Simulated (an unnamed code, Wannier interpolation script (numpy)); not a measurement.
# Strain and the Hall conductivities of BiTe, part 2 of 2

Aim: follow the Hall conductivities of BiTe as the cell is strained.

unnamed code; PBE, plane waves, spinors with spin–orbit coupling; Wannier interpolation.

So far. Step 6 (Wannier functions): The run wrote the overlaps, projections and energies for the next step. Step 8 (The state with spin–orbit coupling, the unnamed code): The run, held to time reversal, converged; its Fermi energy lies at 10.37 eV on this program's zero.

### 9. Wannier functions

Level of this step: PBE plane-wave DFT on spinors with spin-orbit coupling, PAW potentials; Wannier functions (unnamed code).

The Wannier step is made anew for this run.

Trial orbitals: Bi 6s, Bi 6p, Te 5s and Te 5p (16 spinor functions). The windows are counted from the Fermi energy of the run before: outer to 10.0 eV above it, frozen to -0.5 eV.

input.yaml reads:

```yaml
crystal:
  lattice:
    - [0.0, 3.202321, 3.202321]
    - [3.202321, 0.0, 3.202321]
    - [3.202321, 3.202321, 0.0]
  atoms:
    - { symbol: Bi, position: [0.0, 0.0, 0.0] }
    - { symbol: Te, position: [0.5, 0.5, 0.5] }
kpoints:
  mp_grid: { grid: [6, 6, 6] }
scf:
  occupations: { method: fermi_dirac, width: 0.05 }
  n_extra_bands: 7
  max_iter: 120
hamiltonian:
  xc: pbe
magnetization:
  noncollinear: true
  spin_orbit: true
checkpoint:
  read: ck
output:
  wannier:
    kmesh: [4, 4, 4]
    projections:
      - { species: Bi, l: s, shell: 6 }
      - { species: Bi, l: p, shell: 6 }
      - { species: Te, l: s, shell: 5 }
      - { species: Te, l: p, shell: 5 }
    seedname: w
    disentanglement: { window: [-3.52, 20.37], frozen_window: [-3.52, 9.9] }
```

Launch:

```sh
dft run input.yaml --threads 2 --pin off --max-ram 5120MiB --backend cpu --events-out ev --progress --plain --runs-dir out
```

Numbers of over 12 decimals in the logs are rounded to 6 here.

The log of the run:

```text
[...]
Crystal: 2 atoms, lattice volume = 65.679 Å³
Basis set: ecut = 420 eV, 1243 PW (Γ)
Bands: 38, of which v1, the nominal top of the filled ones, is band 31 counted from 1 (30 counted from 0)
Symmetry: 48 space group operations + 48 with time reversal
[...]
k-points: 16 of 216
Projection manifold: j_resolved (fully-relativistic pseudo-atomic orbitals)
[...]
k-point 0: bands = [... 27 lower, 8.0686, 8.0686, 8.0686, 10.9578, 10.9578, 13.2149, 13.2149, 13.2149, ... 3 higher]
  k-point 1: bands = [... 27 lower, 8.1339, 8.2501, 8.2501, 10.2894, 10.2894, 12.0888, 12.0888, 12.2371, ... 3 higher]
  k-point 2: bands = [... 27 lower, 8.3561, 8.5851, 8.5851, 9.1288, 9.1288, 10.6612, 10.6612, 10.8841, ... 3 higher]
  k-point 15: bands = [... 27 lower, 5.4784, 7.6624, 7.6624, 11.0960, 11.0960, 13.5644, 13.5644, 14.4035, ... 3 higher]
[key lines of the parts left out:]
SCF converged after 3 iterations
Magnetization: |M| = 0.0000 μB,  M = (+0.0000, +0.0000, +0.0000) μB
Free energy (F): -19421.280425 eV
Fermi energy:    10.366447 eV
```

It took 37 s on 2 threads of Arm Neoverse N1, shared host; peak memory 0.59 GiB.

The run warns that some states missed the solver's threshold; the test on the path below shows whether that reached the model.

The run wrote the overlaps, projections and energies for the next step.

### 10. Sums over the zone

The script again builds its own model from the overlaps and sums it.

berry.in reads:

```
seed = w
model = projections
fermi_energy = 10.36636
temperature = 300
threads = 2
electrons = 11
meshes = 28 28 28  56 56 56  84 84 84
reduce_mesh = true
outer_window = -3.52 17.07
frozen_window = -3.52 10.15
subspace_iterations = 15
spread_steps = 150
start = atomic
broadening = 0.1
bands_file = bands.tsv
path = 0 0 0  0.5 0 0.5  0.625 0.25 0.625  0.375 0.375 0.75  0 0 0  0.5 0.5 0.5
check_window = 0.3
```

Launch:

```sh
python berry.py berry.in
```

The log of the run:

```text
Wannier interpolation of Berry-phase quantities

 bands 50, functions 16, k-points 64 (4 4 4), neighbours 8
 states in the outer window: 16 to 26; frozen: 10 to 14
 subspace: Omega_I = 25.0586 A^2 after 8 iterations; least singular value of the projections 5.53e-01; spread descent 13 steps; share on the trial orbitals 0.9994
 total spread 35.5562 A^2
   n      centre (A)                     spread (A^2)
   1    0.0000    0.0000    0.0000     1.3919
   2    0.0000    0.0000    0.0000     1.3919
   3    0.0000    0.0000    0.0000     2.7631
   4    0.0000    0.0000    0.0000     2.7631
   5    0.0000    0.0000    0.0000     2.7631
   6    0.0000    0.0000    0.0000     2.7631
[...]
sums are averaged over 96 operations of the point group (48 with time reversal)
 Fermi level of the model for 11 electrons at 300 K: 10.1644 eV (-202 meV from the typed one)

 bands on the path within 0.3 eV of the Fermi level: miss against the run's own, r.m.s. 37.0 meV, largest 64 meV (86 levels)
 model ready after 4 s

 anomalous Hall conductivity at the Fermi level (S/cm)
   mesh            T = 0: yz          zx          xy    |  T: yz          zx          xy       seconds   points summed
   28   28   28          0.0         0.0         0.0  |         0.0         0.0         0.0      10.9     21952
   56   56   56          0.0         0.0         0.0  |         0.0         0.0         0.0       3.3      6656
   84   84   84          0.0         0.0         0.0  |         0.0         0.0         0.0       8.9     18304
 mesh 28 28 28: spin Hall z:xy x:yz y:zx     115.7     115.7     115.7; orbital     161.0     161.0     161.0; Nernst   0.000   0.000   0.000
 mesh 56 56 56: spin Hall z:xy x:yz y:zx     115.6     115.6     115.6; orbital     161.1     161.1     161.1; Nernst   0.000   0.000   0.000
 mesh 84 84 84: spin Hall z:xy x:yz y:zx     115.6     115.6     115.6; orbital     160.9     160.9     160.9; Nernst   0.000   0.000   0.000
 largest part removed by the averaging on the shifted mesh 28 28 28 (noise of model and mesh): ahc 0, shc 0, ohc 1

 at the Fermi level, T = 300 K: states below 11.000, density of states 0.962 /eV a cell
[...]
plasma energies xx yy zz (eV):    7.156    7.156    7.156
[...]
spin Hall conductivity ((hbar/e) S/cm); rows current, columns field
   x         0.0        0.0        0.0
             0.0        0.0      115.6
             0.0     -115.6        0.0
   y         0.0        0.0     -115.6
             0.0        0.0        0.0
           115.6        0.0        0.0
   z         0.0      115.6        0.0
          -115.6        0.0        0.0
             0.0        0.0        0.0
 orbital (atom-centred) Hall conductivity ((hbar/e) S/cm); rows current, columns field
   x         0.0        0.0        0.0
             0.0        0.0      160.9
             0.0     -160.9        0.0
   y         0.0        0.0     -160.9
             0.0        0.0        0.0
           160.9        0.0        0.0
   z         0.0      160.9        0.0
          -160.9        0.0        0.0
             0.0        0.0        0.0
[...]
done after 27 s
```

Run time: 28 s. Hardware: 2 threads; peak memory 0.15 GiB.

The frozen window ends too close to the Fermi energy, so its sums are not taken as properties.

Read from the output:

```
least singular value of the projections            : 0.5532
miss along the path near the Fermi energy, r.m.s.  : 0.03704 eV
miss along the path near the Fermi energy, largest : 0.06413 eV
```

### 11. Results

| Property | Result |
| --- | --- |
| comparison | none obtained |

What this shows: Fewer than two runs gave values that stand (unstrained: the model missed its limits, axial strain +0.040: the model missed its limits and volume strain -0.030: the model missed its limits), so the series gives no comparison.

[Logs and program files are shortened in this print: banners, set-up blocks, solver, clock and traceback lines can be left out without a mark of their own.]

[Logs are printed without paths, hosts, clocks, repeated set-up lines and the standing remarks that a program may print on its own settings, such as how far it seeks lower states.]

[Hosts, paths, dates, database ids (printed as entryN), source tags and the programs' standing remarks are cut or masked in the printed files.]

[Where a cell is said to come from a database of computed structures, the database is the Materials Project.]

[Lattice constants of own cells that a recipe calls measured were typed without a cited source.]
